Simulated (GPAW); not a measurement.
**Near-edge structure at the Cu K edge of CdCu2GeSe4 (I-42m)**

What does one-electron theory with a core hole give for the Cu K edge of CdCu2GeSe4 (I-42m)?

Program: GPAW 26.7.0. Level of theory: X-ray absorption from dipole matrix elements to empty bands, plane-wave PAW LDA. Results are calculated unless marked as measured.

### Step 1. Set-up

The structure is tetragonal, space group I-42m (No. 121). The conventional cell has a = 5.748 Å, b = 5.748 Å, c = 11.053 Å, α = 90.00°, β = 90.00°, γ = 90.00°. Nearest to Cd lie 4 Se at 2.65 Å. Nearest to Se lie 1 Ge at 2.38 Å and 2 Cu at 2.41 Å and 1 Cd at 2.65 Å. Ge has 4 Se at 2.38 Å nearest. Nearest to Cu lie 4 Se at 2.41 Å. Farther neighbours and most contacts between anions are not listed.

As a file:

```cif
data_structure
_symmetry_space_group_name_H-M 'P 1'
_symmetry_Int_Tables_number 1
_cell_length_a 6.8604
_cell_length_b 6.8604
_cell_length_c 6.8604
_cell_angle_alpha 130.464
_cell_angle_beta 130.464
_cell_angle_gamma 72.665
_cell_volume 182.61
loop_
_atom_site_label
_atom_site_type_symbol
_atom_site_fract_x
_atom_site_fract_y
_atom_site_fract_z
_atom_site_occupancy
Cd1 Cd 0.00000 0.00000 0.00000 1
Se2 Se 0.13680 0.59580 0.00000 1
Se3 Se 0.86320 0.86320 0.45900 1
Se4 Se 0.59580 0.13680 0.00000 1
Se5 Se 0.40420 0.40420 0.54100 1
Ge6 Ge 0.50000 0.50000 0.00000 1
Cu7 Cu 0.75000 0.25000 0.50000 1
Cu8 Cu 0.25000 0.75000 0.50000 1
```

### Step 2. The field without a hole

A plain self-consistent run shows whether there is a gap, which decides the set-up of the core-hole run.

Input file scf.py:

```python
import numpy as np
from ase import Atoms
from ase.parallel import parprint, paropen
from gpaw import GPAW, PW, FermiDirac, Mixer, MixerDif, setup_paths
from gpaw.test import gen
setup_paths.insert(0, '.')
gen('Cu', name='nch1s', xcname='LDA', corehole=(1, 0, 0), write_xml=True)
from gpaw.mpi import world
world.barrier()

atoms = Atoms('CdSe4GeCu2',
    cell=[[-2.8741, 2.8741, 5.52665],
     [2.8741, -2.8741, 5.52665],
     [2.8741, 2.8741, -5.52665]],
    scaled_positions=[[0, 0, 0],
     [0.1368, 0.5958, 0],
     [0.8632, 0.8632, 0.459],
     [0.5958, 0.1368, 0],
     [0.4042, 0.4042, 0.541],
     [0.5, 0.5, 0],
     [0.75, 0.25, 0.5],
     [0.25, 0.75, 0.5]],
    pbc=True)
atoms.calc = calc = GPAW(legacy_gpaw=True, mode=PW(430), xc='LDA', setups={6: 'nch1s'},
    kpts={'size': (6, 6, 6), 'gamma': True}, occupations=FermiDirac(0.05),
    charge=0, mixer=Mixer(0.1, 5, 50), maxiter=150,
    convergence={'density': 0.0001}, txt='scf.txt')
energy = atoms.get_potential_energy() + calc.get_reference_energy()
ef = calc.get_fermi_level()
out = dict(energy=energy, fermi=ef, forces=atoms.get_forces().tolist())
parprint(f'all-electron energy {energy:.4f} eV, Fermi level {ef:.4f} eV')
ev = np.array([[calc.get_eigenvalues(k, s) for k in range(len(calc.get_ibz_k_points()))] for s in range(calc.get_number_of_spins())])
out['homo'], out['lumo'], out['counts'] = ev[ev < ef].max(), ev[ev > ef].min(), sorted(set((ev < ef).sum((0, 2)).tolist()))
out['filled'] = (ev[:, 0] < ef).sum(1).tolist()
import json
with paropen('out.json', 'w') as f:
    json.dump(out, f)
```

Command:

```console
$ OMP_NUM_THREADS=1 mpirun -n 4 gpaw python scf.py
```

Numbers of over 12 decimals in the logs are rounded to 6 here.

The log of the run:

```text
Input parameters:
  convergence: {density: 0.0001}
  kpts: {gamma: True,
         size: (6, 6, 6)}
  maxiter: 150
  mixer: {backend: pulay,
          beta: 0.1,
          method: separate,
          nmaxold: 5,
          weight: 50}
  mode: {ecut: 430.0,
         name: pw}
  occupations: {fixmagmom: False,
                name: fermi-dirac,
                width: 0.05}
  setups: {6: nch1s}

Initialize ...

[... PAW data sets ...]

Reference energy: -563024.673028  # eV

Spin-paired calculation

[... convergence settings ...]
Symmetries present (total): 4
  [... symmetry matrices ...]

216 k-points: 6 x 6 x 6 Monkhorst-Pack grid + [1/12,1/12,1/12]
36 k-points in the irreducible part of the Brillouin zone
       k-points in crystal coordinates                weights
   0:     0.00000000    0.00000000    0.00000000          1/216
   1:     0.16666667   -0.16666667    0.00000000          4/216
   2:     0.16666667   -0.16666667    0.16666667          4/216
   3:     0.16666667    0.00000000    0.00000000          8/216
   4:     0.16666667    0.16666667   -0.16666667          2/216
   5:     0.33333333   -0.33333333   -0.16666667          4/216
   6:     0.33333333   -0.33333333    0.00000000          4/216
   7:     0.33333333   -0.33333333    0.16666667          4/216
   8:     0.33333333   -0.33333333    0.33333333          4/216
   9:     0.33333333   -0.16666667   -0.16666667          8/216
          ...
  35:     0.50000000    0.50000000    0.50000000          1/216

Wave functions: Plane wave expansion
  Cutoff energy: 430.000 eV
  Number of coefficients (min, max): 3682, 3714
  Pulay-stress correction: 0.000000 eV/Ang^3 (de/decut=0.000000)
  Using FFTW library
  Wavefunction extrapolation:
    Improved wavefunction reuse through dual PAW basis

Occupation numbers: Fermi-Dirac:
  width: 0.0500  # eV

Eigensolver
   Davidson(niter=2)

Densities:
  Coarse grid: 35*35*35 grid
  Fine grid: 70*70*70 grid
  Total Charge: 0.000000

Density mixing:
  Method: separate
  Backend: pulay
  Linear mixing parameter: 0.1
  old densities: 5
  Width of damping distribution: 1.1
  Damping of long wavelength oscillations: 50

[... Hamiltonian set-up ...]
Number of atoms: 8
Number of atomic orbitals: 47
Number of bands in calculation: 42
Number of valence electrons: 62
Bands to converge: occupied

... initialized

Initializing position-dependent things.

Density initialized from atomic densities
Creating initial wave functions:
  42 bands from LCAO basis set

               Se

           Ge
         Se
             Cu
              Se
                  Cu
                Se

           Cd

Atomic positions and initial magnetic moments

Positions:
   0 Cd     0.000000    0.000000    0.000000    ( 0.0000,  0.0000,  0.0000)
   1 Se     1.319212   -1.319212    4.048824    ( 0.0000,  0.0000,  0.0000)
   2 Se     1.319212    1.319212    7.004476    ( 0.0000,  0.0000,  0.0000)
   3 Se    -1.319212    1.319212    4.048824    ( 0.0000,  0.0000,  0.0000)
   4 Se     1.554888    1.554888    1.477826    ( 0.0000,  0.0000,  0.0000)
   5 Ge     0.000000    0.000000    5.526650    ( 0.0000,  0.0000,  0.0000)
   6 Cu     0.000000    2.874100    2.763325    ( 0.0000,  0.0000,  0.0000)
   7 Cu     2.874100    0.000000    2.763325    ( 0.0000,  0.0000,  0.0000)

Unit cell:
           periodic     x           y           z      points  spacing
  1. axis:    yes   -2.874100    2.874100    5.526650    35     0.1457
  2. axis:    yes    2.874100   -2.874100    5.526650    35     0.1457
  3. axis:    yes    2.874100    2.874100   -5.526650    35     0.1161

  Lengths:   6.860376   6.860376   6.860376
  Angles:  130.464376 130.464376  72.665467

Effective grid spacing dv^(1/3) = 0.1621

iter:   1   -36.681972
iter:   2   -35.747025   -1.54  -1.25
iter:   3   -35.284624   -1.47  -1.30
iter:   4   -35.108971   -2.10  -1.42
iter:   5   -35.082013   -2.52  -1.64
iter:   6   -35.051504   -2.52  -1.94
iter:   7   -35.046652   -2.97  -2.42
iter:   8   -35.043589c  -3.69  -2.66
iter:   9   -35.042769c  -4.21  -2.72
iter:  10   -35.042722c  -5.39  -3.32
iter:  11   -35.042701c  -6.35  -3.39
iter:  12   -35.042681c  -5.91  -3.49
iter:  13   -35.042680c  -6.50  -3.65
iter:  14   -35.042677c  -6.88  -3.72
iter:  15   -35.042676c  -7.53c -3.84
iter:  16   -35.042675c  -7.58c -3.96
iter:  17   -35.042674c  -7.09  -4.22c
iter:  18   -35.042674c  -7.99c -4.78c

Converged after 18 iterations.

Dipole moment: (0.000000, -0.000000, -0.000000) |e|*Ang

Energy contributions relative to reference atoms: (reference = -563024.673028)

Kinetic:        +37.006373
Potential:      -37.313409
External:        +0.000000
XC:             -34.872397
Entropy (-ST):   -0.001737
Local:           +0.137629
SIC:             +0.000000
--------------------------
Free energy:    -35.043542
Extrapolated:   -35.042674

Showing only first 2 kpts
 Kpt  Band  Eigenvalues  Occupancy
  0    29      4.97310    1.66690
  0    30      4.98248    1.61150
  0    31      4.98248    1.61150
  0    32      6.70106    0.00000

  1    29      4.53392    1.99994
  1    30      4.89954    1.91224
  1    31      5.88247    0.00000
  1    32      7.23433    0.00000

Fermi level: 5.05361

No gap
No difference between direct/indirect transitions

Forces in eV/Ang:
  0 Cd    0.00000    0.00000    0.00000
  1 Se    0.24085   -0.24085   -0.36620
  2 Se    0.24085    0.24085    0.36620
  3 Se   -0.24085    0.24085   -0.36620
  4 Se   -0.24085   -0.24085    0.36620
  5 Ge    0.00000    0.00000    0.00000
  6 Cu    0.00000    0.00000    0.00000
  7 Cu    0.00000    0.00000    0.00000
Scalar-relativistic atomic LDA calculation for Cu (Copper, Z=29)
Core hole in 1s state (1s occupation: 2.0)
600 radial gridpoints.
|------------------------------------------------|
|------------------------------------------------|
[... the atom generator's iteration count ...]

Energy contributions:
-------------------------
Kinetic:    +1675.285700
XC:           -64.895881
Potential:  -3262.312180
-------------------------
Total:      -1651.922361

state      eigenvalue         ekin         rmax
-----------------------------------------------
1s^2.0 :  -324.467727   418.664247        0.034
2s^2.0 :   -38.956231    78.634526        0.197
2p^6.0 :   -33.679353    76.825479        0.158
3s^2.0 :    -4.193271    17.288793        0.614
3p^6.0 :    -2.647366    15.189343        0.619
3d^10.0:    -0.195673     9.285239        0.600
4s^1.0 :    -0.178486     1.169252        2.257
4p^0.0 :    -0.028757     0.396770        3.504
-----------------------------------------------
(units: Bohr and Hartree)

Generating PAW setup
Kinetic energy of the core from tauc = 1596.294566
Cutoffs:
rc(s)=2.200
rc(p)=2.200
rc(d)=2.000
rc(vbar)=1.800
rc(comp)=2.000
rc(nct)=2.200

Kinetic energy of the core states: 1581.264061
Charge: 0.0
Core electrons: 18.0
Valence electrons: 11.0
Pseudo-core charge: 0.387458
Shape function alpha=2.500
Pseudo-electron charge 4.216968
state    eigenvalue         norm
--------------------------------
4s(1) :    -0.178486     1.057125
*s    :     0.821514
4p(0) :    -0.028757     1.001617
*p    :     0.971243
3d(10):    -0.195673     0.277238
*d    :     0.804327
--------------------------------

Diagonalizing with gridspacing h=0.050

state   all-electron     PAW
-------------------------------
4s:      -0.178486    -0.178572
4p:      -0.028757    -0.028678
3d:      -0.195673    -0.196155
*f:                    0.071609
-------------------------------
all-electron energy -563059.7157 eV, Fermi level 5.0536 eV
```

It took 53 s on 4 MPI ranks of Arm Neoverse V2, shared host; peak memory 0.28 GiB.

The mesh shows no gap, so the system is treated as a metal and the core electron is put at the Fermi level (neutral cell).

### Step 3. Spectrum without a core hole, Cu atom 7

This cheap baseline ignores the attraction of the hole: it shows the absorber's empty states as they are in the ground state. The data set with a hole of occupation 0 only carries the core orbital.

The absorber has 4 Se at 2.41 Å (tetrahedral, site symmetry -4).

Input file xas.py:

```python
import numpy as np
from ase import Atoms
from ase.parallel import parprint, paropen
from gpaw import GPAW, PW, FermiDirac, Mixer, MixerDif, setup_paths
from gpaw.test import gen
setup_paths.insert(0, '.')
gen('Cu', name='nch1s', xcname='LDA', corehole=(1, 0, 0), write_xml=True)
from gpaw.mpi import world
world.barrier()

atoms = Atoms('CdSe4GeCu2',
    cell=[[-2.8741, 2.8741, 5.52665],
     [2.8741, -2.8741, 5.52665],
     [2.8741, 2.8741, -5.52665]],
    scaled_positions=[[0, 0, 0],
     [0.1368, 0.5958, 0],
     [0.8632, 0.8632, 0.459],
     [0.5958, 0.1368, 0],
     [0.4042, 0.4042, 0.541],
     [0.5, 0.5, 0],
     [0.75, 0.25, 0.5],
     [0.25, 0.75, 0.5]],
    pbc=True)
atoms.calc = calc = GPAW(legacy_gpaw=True, mode=PW(430), xc='LDA', setups={6: 'nch1s'},
    kpts={'size': (8, 8, 8), 'gamma': True}, occupations=FermiDirac(0.1),
    charge=0, mixer=Mixer(0.1, 5, 50), maxiter=150,
    convergence={'density': 0.0001}, txt='scf.txt')
energy = atoms.get_potential_energy() + calc.get_reference_energy()
ef = calc.get_fermi_level()
out = dict(energy=energy, fermi=ef, forces=atoms.get_forces().tolist())
parprint(f'all-electron energy {energy:.4f} eV, Fermi level {ef:.4f} eV')
ev = np.array([[calc.get_eigenvalues(k, s) for k in range(len(calc.get_ibz_k_points()))] for s in range(calc.get_number_of_spins())])
out['homo'], out['lumo'], out['counts'] = ev[ev < ef].max(), ev[ev > ef].min(), sorted(set((ev < ef).sum((0, 2)).tolist()))
out['filled'] = (ev[:, 0] < ef).sum(1).tolist()

from ase.units import Ha
from gpaw.xas import dipole_matrix_elements
nb = int(calc.get_number_of_electrons() / 2) + 111
top, nb = nb, nb + 8 + nb // 12
nscf = calc.fixed_density(kpts={'size': (6, 6, 6), 'gamma': True}, nbands=nb,
    convergence={'bands': top, 'eigenstates': 1e-5}, maxiter=60, txt='nscf.txt')
cell = atoms.cell.array
ops = [cell.T @ U.T @ np.linalg.inv(cell.T) for U in nscf.wfs.kd.symmetry.op_scc]
E = np.arange(-25, 34, 0.1)
fwhm = np.interp(E, [4, 25], [1.55, 3.5])
Y, X, zero, highest = 0, 0, 1e9, 1e9
for spin in range(nscf.get_number_of_spins()):
    wfs = nscf.wfs
    A = dipole_matrix_elements(wfs.setups[6])
    eps = np.zeros((wfs.kd.nibzkpts, nb))
    d = np.zeros((3, A.shape[1], wfs.kd.nibzkpts, nb), complex)
    for kpt in wfs.kpt_u:
        if kpt.s == spin and 6 in kpt.P_ani:
            eps[kpt.k] = kpt.eps_n * Ha
            d[:, :, kpt.k] = (kpt.weight * wfs.nspins / 2) ** 0.5 * np.inner(A, kpt.P_ani[6])
    world.sum(eps)
    world.sum(d)
    T = np.einsum('amkn,bmkn->abkn', d, d.conj()).real
    T = sum(np.einsum('ai,ijkn,bj->abkn', R, T, R) for R in ops) / len(ops)
    empty = eps > ef
    zero, highest = min(zero, eps[empty].min()), min(highest, eps[:, top - 1].min())
    lines = [(eps, T, empty)] if spin == 0 else lines + [(eps, T, empty)]
for eps, T, empty in lines:
    f = np.einsum('aakn->akn', T).reshape(3, -1)
    x = eps.ravel() - zero
    w = np.interp(x, E, fwhm) / 2.35482
    g = np.exp(-0.5 * ((E[:, None] - x) / w) ** 2) / (w * (2 * np.pi) ** 0.5)
    Y = Y + (f * empty.ravel()) @ g.T
    X = X + (f * ~empty.ravel()) @ g.T
out.update(E=E.round(2).tolist(), xas=Y.tolist(), xes=X.tolist(), zero=zero, valid=highest - zero, nk=len(eps), nb=nb)
for i in range(0, len(E), 10):
    parprint(f'{E[i]:7.2f}', *(f'{v:10.3e}' for v in Y[:, i]))
import json
with paropen('out.json', 'w') as f:
    json.dump(out, f)
```

Command:

```console
$ OMP_NUM_THREADS=1 mpirun -n 4 gpaw python xas.py
```

The log of the run:

```text
Input parameters:
  convergence: {density: 0.0001}
  kpts: {gamma: True,
         size: (8, 8, 8)}
  maxiter: 150
  mixer: {backend: pulay,
          beta: 0.1,
          method: separate,
          nmaxold: 5,
          weight: 50}
  mode: {ecut: 430.0,
         name: pw}
  occupations: {fixmagmom: False,
                name: fermi-dirac,
                width: 0.1}
  setups: {6: nch1s}

Initialize ...

[...]
*d    :     0.804327
--------------------------------

Diagonalizing with gridspacing h=0.050

state   all-electron     PAW
-------------------------------
4s:      -0.178486    -0.178572
4p:      -0.028757    -0.028678
3d:      -0.195673    -0.196155
*f:                    0.071609
-------------------------------
all-electron energy -563059.7151 eV, Fermi level 5.2373 eV
[...]
32.00  1.851e-07  1.851e-07  1.817e-07
  33.00  1.873e-07  1.873e-07  1.803e-07
[key lines of the parts left out:]
Converged after 16 iterations.
Dipole moment: (0.000000, -0.000000, -0.000000) |e|*Ang
Free energy:    -35.045717
Fermi level: 5.23733
```

Run time: 3.7 min. Hardware: 4 MPI ranks; peak memory 0.53 GiB; 15 min of CPU time.

The Cu K spectrum, Cu atom 7, no core hole (energy from the lowest empty level; intensity scaled to a mean of 1 over the first 20 eV; polarised curves are means over the symmetry-equivalent atoms):

| E (eV) | isotropic | ε ⊥ c | ε ∥ c |
| --- | --- | --- | --- |
| -2.0 | 0.00 | 0.00 | 0.00 |
| -1.4 | 0.00 | 0.00 | 0.00 |
| -0.8 | 0.00 | 0.01 | 0.00 |
| -0.2 | 0.02 | 0.03 | 0.01 |
| 0.4 | 0.06 | 0.07 | 0.02 |
| 1.0 | 0.11 | 0.13 | 0.06 |
| 1.6 | 0.20 | 0.24 | 0.12 |
| 2.2 | 0.31 | 0.34 | 0.24 |
| 2.8 | 0.38 | 0.37 | 0.39 |
| 3.4 | 0.44 | 0.37 | 0.58 |
| 4.0 | 0.56 | 0.44 | 0.79 |
| 4.6 | 0.72 | 0.58 | 0.98 |
| 5.2 | 0.87 | 0.76 | 1.11 |
| 5.8 | 1.07 | 1.00 | 1.20 |
| 6.4 | 1.26 | 1.25 | 1.27 |
| 7.0 | 1.34 | 1.38 | 1.25 |
| 7.6 | 1.28 | 1.35 | 1.14 |
| 8.2 | 1.19 | 1.26 | 1.04 |
| 8.8 | 1.13 | 1.18 | 1.03 |
| 9.4 | 1.10 | 1.12 | 1.06 |
| 10.0 | 1.04 | 1.04 | 1.05 |
| 10.6 | 1.02 | 1.03 | 1.01 |
| 11.2 | 1.10 | 1.12 | 1.05 |
| 11.8 | 1.27 | 1.30 | 1.21 |
| 12.4 | 1.46 | 1.48 | 1.42 |
| 13.0 | 1.57 | 1.56 | 1.58 |
| 13.6 | 1.55 | 1.53 | 1.59 |
| 14.2 | 1.45 | 1.43 | 1.48 |
| 14.8 | 1.33 | 1.32 | 1.34 |
| 15.4 | 1.23 | 1.23 | 1.23 |
| 16.0 | 1.17 | 1.18 | 1.16 |
| 16.6 | 1.15 | 1.16 | 1.12 |
| 17.2 | 1.15 | 1.16 | 1.12 |
| 17.8 | 1.15 | 1.17 | 1.12 |
| 18.4 | 1.14 | 1.15 | 1.12 |
| 19.0 | 1.13 | 1.13 | 1.12 |
| 19.6 | 1.10 | 1.10 | 1.11 |
| 20.2 | 1.07 | 1.07 | 1.08 |
| 20.8 | 1.05 | 1.04 | 1.05 |
| 21.4 | 1.03 | 1.03 | 1.03 |
| 22.0 | 1.02 | 1.02 | 1.01 |
| 22.6 | 1.01 | 1.02 | 1.00 |
| 23.2 | 1.02 | 1.02 | 1.00 |
| 23.8 | 1.02 | 1.03 | 1.01 |
| 24.4 | 1.03 | 1.04 | 1.02 |
| 25.0 | 1.05 | 1.05 | 1.04 |
| 25.6 | 1.06 | 1.06 | 1.06 |
| 26.2 | 1.08 | 1.07 | 1.08 |
| 26.8 | 1.09 | 1.09 | 1.10 |
| 27.4 | 1.11 | 1.10 | 1.12 |
| 28.0 | 1.12 | 1.12 | 1.14 |
| 28.6 | 1.13 | 1.13 | 1.15 |
| 29.2 | 1.14 | 1.13 | 1.15 |
| 29.8 | 1.13 | 1.13 | 1.14 |
| 30.4 | 1.12 | 1.12 | 1.13 |
| 31.0 | 1.11 | 1.11 | 1.11 |
| 31.6 | 1.10 | 1.10 | 1.09 |

Main maxima below 30 eV (height): 7.0 eV (1.34), 13.2 eV (1.58) and 29.2 eV (1.14). A K edge sees empty p states on the absorber.

The same matrix elements for filled bands give the Cu K emission of Cu atom 7 (ground-state approximation; energy from the lowest empty level, largest value 1):

| E (eV) | emission |
| --- | --- |
| -24.00 | 0.00 |
| -23.25 | 0.00 |
| -22.50 | 0.00 |
| -21.75 | 0.00 |
| -21.00 | 0.00 |
| -20.25 | 0.00 |
| -19.50 | 0.00 |
| -18.75 | 0.00 |
| -18.00 | 0.00 |
| -17.25 | 0.00 |
| -16.50 | 0.00 |
| -15.75 | 0.01 |
| -15.00 | 0.06 |
| -14.25 | 0.15 |
| -13.50 | 0.16 |
| -12.75 | 0.05 |
| -12.00 | 0.01 |
| -11.25 | 0.00 |
| -10.50 | 0.01 |
| -9.75 | 0.03 |
| -9.00 | 0.06 |
| -8.25 | 0.05 |
| -7.50 | 0.02 |
| -6.75 | 0.04 |
| -6.00 | 0.17 |
| -5.25 | 0.44 |
| -4.50 | 0.85 |
| -3.75 | 0.96 |
| -3.00 | 0.60 |
| -2.25 | 0.60 |
| -1.50 | 0.82 |
| -0.75 | 0.62 |
| 0.00 | 0.19 |
| 0.75 | 0.02 |
| 1.50 | 0.00 |
| 2.25 | 0.00 |
| 3.00 | 0.00 |

Emission maxima: -13.8 eV (0.18), -4.0 eV (1.00) and -1.4 eV (0.83).

### Step 4. Supercell without a hole, the energy reference

The photon energy needs a difference of total energies, so the cell and mesh of the coming hole run are first run without a hole.

scf.py, as its differences from that of step 2:

```diff
@@ -10,17 +10,25 @@
 
-atoms = Atoms('CdSe4GeCu2',
+atoms = Atoms('Cd2Se8Ge2Cu4',
     cell=[[-2.8741, 2.8741, 5.52665],
      [2.8741, -2.8741, 5.52665],
-     [2.8741, 2.8741, -5.52665]],
+     [5.7482, 5.7482, 0]],
     scaled_positions=[[0, 0, 0],
+     [0.5, 0.5, 0.5],
      [0.1368, 0.5958, 0],
-     [0.8632, 0.8632, 0.459],
+     [0.6368, 0.0958, 0.5],
+     [0.6337, 0.6337, 0.2295],
+     [0.1337, 0.1337, 0.7295],
      [0.5958, 0.1368, 0],
-     [0.4042, 0.4042, 0.541],
+     [0.0958, 0.6368, 0.5],
+     [0.1337, 0.1337, 0.2705],
+     [0.6337, 0.6337, 0.7705],
      [0.5, 0.5, 0],
-     [0.75, 0.25, 0.5],
-     [0.25, 0.75, 0.5]],
+     [0, 0, 0.5],
+     [0.5, 0, 0.25],
+     [0, 0.5, 0.75],
+     [0, 0.5, 0.25],
+     [0.5, 0, 0.75]],
     pbc=True)
-atoms.calc = calc = GPAW(legacy_gpaw=True, mode=PW(430), xc='LDA', setups={6: 'nch1s'},
-    kpts={'size': (6, 6, 6), 'gamma': True}, occupations=FermiDirac(0.05),
+atoms.calc = calc = GPAW(legacy_gpaw=True, mode=PW(430), xc='LDA', setups={12: 'nch1s'},
+    kpts={'size': (4, 4, 3), 'gamma': True}, occupations=FermiDirac(0.1),
     charge=0, mixer=Mixer(0.1, 5, 50), maxiter=150,
```

Command:

```console
$ OMP_NUM_THREADS=1 mpirun -n 4 gpaw python scf.py
```

The log of the run:

```text
Input parameters:
  convergence: {density: 0.0001}
  kpts: {gamma: True,
         size: (4, 4, 3)}
  maxiter: 150
  mixer: {backend: pulay,
          beta: 0.1,
          method: separate,
          nmaxold: 5,
          weight: 50}
  mode: {ecut: 430.0,
         name: pw}
  occupations: {fixmagmom: False,
                name: fermi-dirac,
                width: 0.1}
  setups: {12: nch1s}

Initialize ...

[...]
*s    :     0.821514
4p(0) :    -0.028757     1.001617
*p    :     0.971243
3d(10):    -0.195673     0.277238
*d    :     0.804327
--------------------------------

Diagonalizing with gridspacing h=0.050

state   all-electron     PAW
-------------------------------
4s:      -0.178486    -0.178572
4p:      -0.028757    -0.028678
3d:      -0.195673    -0.196155
*f:                    0.071609
-------------------------------
all-electron energy -1126119.4145 eV, Fermi level 5.1563 eV
[key lines of the parts left out:]
Converged after 17 iterations.
Dipole moment: (0.000000, -0.000000, -30.125738) |e|*Ang
Free energy:    -70.081066
Fermi level: 5.15626
```

Wall time 1.9 min (4 MPI ranks); peak memory 0.41 GiB; 7.6 min of CPU time.

Reference energy: -1126119.414 eV with the cores included.

[end of part 1 of 3]

[Banner, clock and machine lines of the logs are left out without a mark of their own.]

[Logs are printed without paths, hosts, clocks, repeated set-up lines and the standing remarks that a program may print on its own settings, such as how far it seeks lower states.]

[Hosts, paths, dates, database ids (printed as entryN), source tags and the programs' standing remarks are cut or masked in the printed files.]

[Lists of maxima count a maximum above −3 eV only where it reaches 4 % of the highest in the window and stands out from its surroundings by 2 % of it (1.5 % where it reaches 55 %); shoulders and weaker maxima are passed over, and of the rest the first, up to two pre-edge ones and the few strongest are named.]
